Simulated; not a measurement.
**Predicting a coupling of Li2MnBr4 from a short series in isotropic strain**

One exchange coupling of Li2MnBr4 was computed for several values of isotropic strain. Fit a simple law to all rows but one, and predict the row left out.

Method: PBE with U = 4 eV on Mn d; plane-wave spin-polarised DFT, collinear, default PAW files, exchange couplings from one run's states.

In doubt: couplings from runs with rigid moments are approximate, which bears on exchange couplings and what follows from them.

## (1) Starting point

The structure is tetragonal, space group I4/mmm (No. 139). Conventional cell: a = 5.520 Å, b = 5.520 Å, c = 10.977 Å, α = 90.00°, β = 90.00°, γ = 90.00°. Nearest to Li lie 6 Br at 2.74 to 2.76 Å. Nearest to Mn lie 6 Br at 2.61 to 2.76 Å. Nearest to Br lie 1 Mn at 2.61 Å and 4 Li at 2.76 Å. Nearest to Br lie 2 Li at 2.74 Å and 2 Mn at 2.76 Å. Farther neighbours and most contacts between anions are not listed.

## (2) The reference run

File input.yaml:

```yaml
crystal:
  lattice:
    - [-2.760139, 2.760139, 5.488623]
    - [2.760139, -2.760139, 5.488623]
    - [5.520278, 5.520278, -10.977246]
  atoms:
    - { symbol: Li, position: [0.75, 0.25, 0.25] }
    - { symbol: Li, position: [0.75, 0.25, 0.75] }
    - { symbol: Li, position: [0.25, 0.75, 0.25] }
    - { symbol: Li, position: [0.25, 0.75, 0.75] }
    - { symbol: Mn, position: [0.5, 0.5, 0.0], spin: 4.5 }
    - { symbol: Mn, position: [0.5, 0.5, 0.5], spin: -4.5 }
    - { symbol: Br, position: [0.262574, 0.262574, 0.0] }
    - { symbol: Br, position: [0.262574, 0.262574, 0.5] }
    - { symbol: Br, position: [0.737426, 0.737426, 0.0] }
    - { symbol: Br, position: [0.737426, 0.737426, 0.5] }
    - { symbol: Br, position: [0.0, 0.5, 0.25] }
    - { symbol: Br, position: [0.0, 0.5, 0.75] }
    - { symbol: Br, position: [0.5, 0.0, 0.25] }
    - { symbol: Br, position: [0.5, 0.0, 0.75] }
magnetization:
  spin_polarized: true
kpoints:
  mp_grid: { grid: [8, 8, 4] }
  band_path:
    path:
      - [0.0, 0.0, 0.0]
      - [-0.5, -0.5, 1.0]
      - [-0.623553996, -0.376446004, 1.0]
      - [-0.376446004, 0.376446004, 0.0]
      - [0.0, 0.0, 0.0]
      - [0.0, 0.0, 0.5]
      - [-0.376446004, 0.376446004, 0.5]
    npoints: 11
hamiltonian:
  xc: pbe
  hubbard:
    sites: [{ species: Mn, l: d, u_eff: 4.0, starting_ns: occupation_matrices }]
    projectors: ortho-atomic
scf:
  occupations: { method: fermi_dirac, width: 0.1 }
  lower_state_search: "off"
output:
  write_bands: true
  eigenstates:
    nscf_kmesh: { grid: [10, 10, 5] }
    top_band: c98
    exchange_couplings: { magnetic: [{ species: Mn }], moments: rigid }
checkpoint:
  read: ground.run
```

Command:

```
> dft run input.yaml --threads 4 --pin off --max-ram 8192MiB --backend cpu --events-out ev --progress --plain --runs-dir out
```

Numbers of over 12 decimals in the logs are rounded to 6 here.

Log:

```text
hamiltonian.hubbard.sites[].starting_ns: atoms 4, 5 take their starting occupation matrices from occupation_matrices, whose run converged
Engine: dft, aarch64-unknown-linux-gnu
Pseudopotentials: kind: paw
Pseudopotential: Li, paw, valence charge 3, recommended cutoff 420 eV (normal), Li.paw
Pseudopotential: Mn, paw, valence charge 15, recommended cutoff 420 eV (normal), Mn.paw
[...]
k-point 0 ↑: bands = [... 45 lower, 2.6798, 2.7434, 2.7434, 3.0044, 6.4945, 7.2134, 7.2832, 7.3231, ... 15 higher]
  k-point 1 ↑: bands = [... 45 lower, 2.4317, 2.7330, 2.7943, 2.9001, 6.8530, 7.2398, 7.2772, 7.3167, ... 15 higher]
  k-point 2 ↑: bands = [... 45 lower, 2.2026, 2.7194, 2.7199, 2.9336, 7.2164, 7.2711, 7.3030, 7.3102, ... 15 higher]
  k-point 54 ↓: bands = [... 45 lower, 2.1870, 2.6892, 2.7869, 2.9058, 7.1527, 7.1756, 7.2655, 7.3036, ... 15 higher]
Occupation matrices written to <dir>
[key lines of the parts left out:]
SCF converged after 3 iterations
Magnetization: 0.0000 μB (49.0000 up, 49.0000 down)
Free energy (F): -30897.264596 eV
Fermi energy:    4.878355 eV
```

Elapsed: 5.8 min, on 4 threads of Arm Neoverse V1, shared host; peak memory 5.7 GiB; 23 min of CPU time.

The state is antiferromagnetic, the couplings are taken by the formula for rigid moments, and E = −Σ J_ij e_i·e_j over ordered pairs of unit vectors. The series follows the Mn–Mn pairs at 5.52 Å that are the strongest in this run. The other runs scale the cell and the atoms with it by 1 + ε, without relaxing, and converge the same order anew.

## (3) The series

| strain ε (%) | J (meV) | mean-field temperature (K) | largest moment (μB) | cheapest rotation on the mesh | gap |
| --- | --- | --- | --- | --- | --- |
| -4 | -5.275 | 159 | 4.38 | not negative | open |
| -2 | ? | ? | ? | ? | ? |
| 0 | -2.49 | 74.3 | 4.50 | not negative | open |
| +2 | -1.596 | 47.3 | 4.55 | not negative | open |

The cheapest rotation is the lowest energy of a small turn of the moments; a negative one marks a state that is not the lowest by its couplings. Wanted: J at strain ε = -2 %.

## (4) The fit

J is a net of several terms, and no law is assured; as a first guess try a power of the distance, |J| ∝ d^(−n), a straight line of ln|J| against ln(1 + ε): ln|J| = a + b ln(1 + ε), with n = −b.

| x = ln(1 + ε) | y = ln\|J\| | x − x̄ | y − ȳ | fit |
| --- | --- | --- | --- | --- |
| -0.04082 | 1.663 | -0.0338 | 0.649 | 1.674 |
| 0 | 0.9123 | 0.00701 | -0.102 | 0.8775 |
| 0.01980 | 0.4675 | 0.0268 | -0.547 | 0.4909 |

With x̄ = -0.007006 and ȳ = 1.014, least squares gives b = Σ(x − x̄)(y − ȳ)/Σ(x − x̄)² = -19.52 and a = ȳ − b x̄ = 0.8775. At x = -0.02020 the line gives y = 1.272, so J = -3.57 meV.

## (5) What came out

```json
{
  "J predicted by the fit": "-3.57 meV",
  "J of the withheld run": "-3.68 meV",
  "mean-field temperature of the withheld run": "110 K",
  "largest moment of the withheld run": "4.44 μB",
  "its cheapest rotation and gap": "not negative, open"
}
```

What this shows: The fit predicts -3.57 meV, and the withheld run gave -3.68 meV: a miss of 3.0 %. The line holds the rows used within 4 % of J. In 4 of the 4 runs the program gave no Tyablikov temperature (mean unsettled).

**Limits.** Leaving out the upper third of the empty bands moves the rigid couplings by up to 11 % in these runs, a measure of how firm the rows are. Computed site moments are counted inside spheres whose size follows the cell. Couplings at rigid moments can miss size and sign. Atoms were strained with the cell and not relaxed. Temperatures are mean-field values for classical spins, which lie above the model's own transition. Against total energies, these couplings put the other orders at 9.1 meV («antiferro q=(0,1/2,0) +−», self-consistent 8.8) and 20 meV («ferro +», self-consistent 20) a magnetic atom above «antiferro q=(0,0,1/2) +−» (free energies at a smearing of 0.1 eV; pairs out to 11.0 Å, the last 1 Å of which moves the sums by up to 0.0057 meV; q in fractions of the reciprocal vectors of the smallest cell). The cell is a computed entry of a database, at its computed volume; whether it is the phase that this substance takes at low temperature was not checked, so the results belong to this structure alone. Left out of this account: 3 Monte Carlo runs that failed a check (kept pairs that miss the full mean field or do not join the spins in all directions, a cold end out of equilibrium, or a doubtful anisotropy). The program's own search for lower states was off in the run that this rests on.

[Logs and program files are shortened in this print: banners, set-up blocks, solver, clock and traceback lines can be left out without a mark of their own.]

[Logs are printed without paths, hosts, clocks, repeated set-up lines and the standing remarks that a program may print on its own settings, such as how far it seeks lower states.]

[Hosts, paths, dates, database ids (printed as entryN), source tags and the programs' standing remarks are cut or masked in the printed files.]

[Where a cell is said to come from a database of computed structures, the database is the Materials Project.]
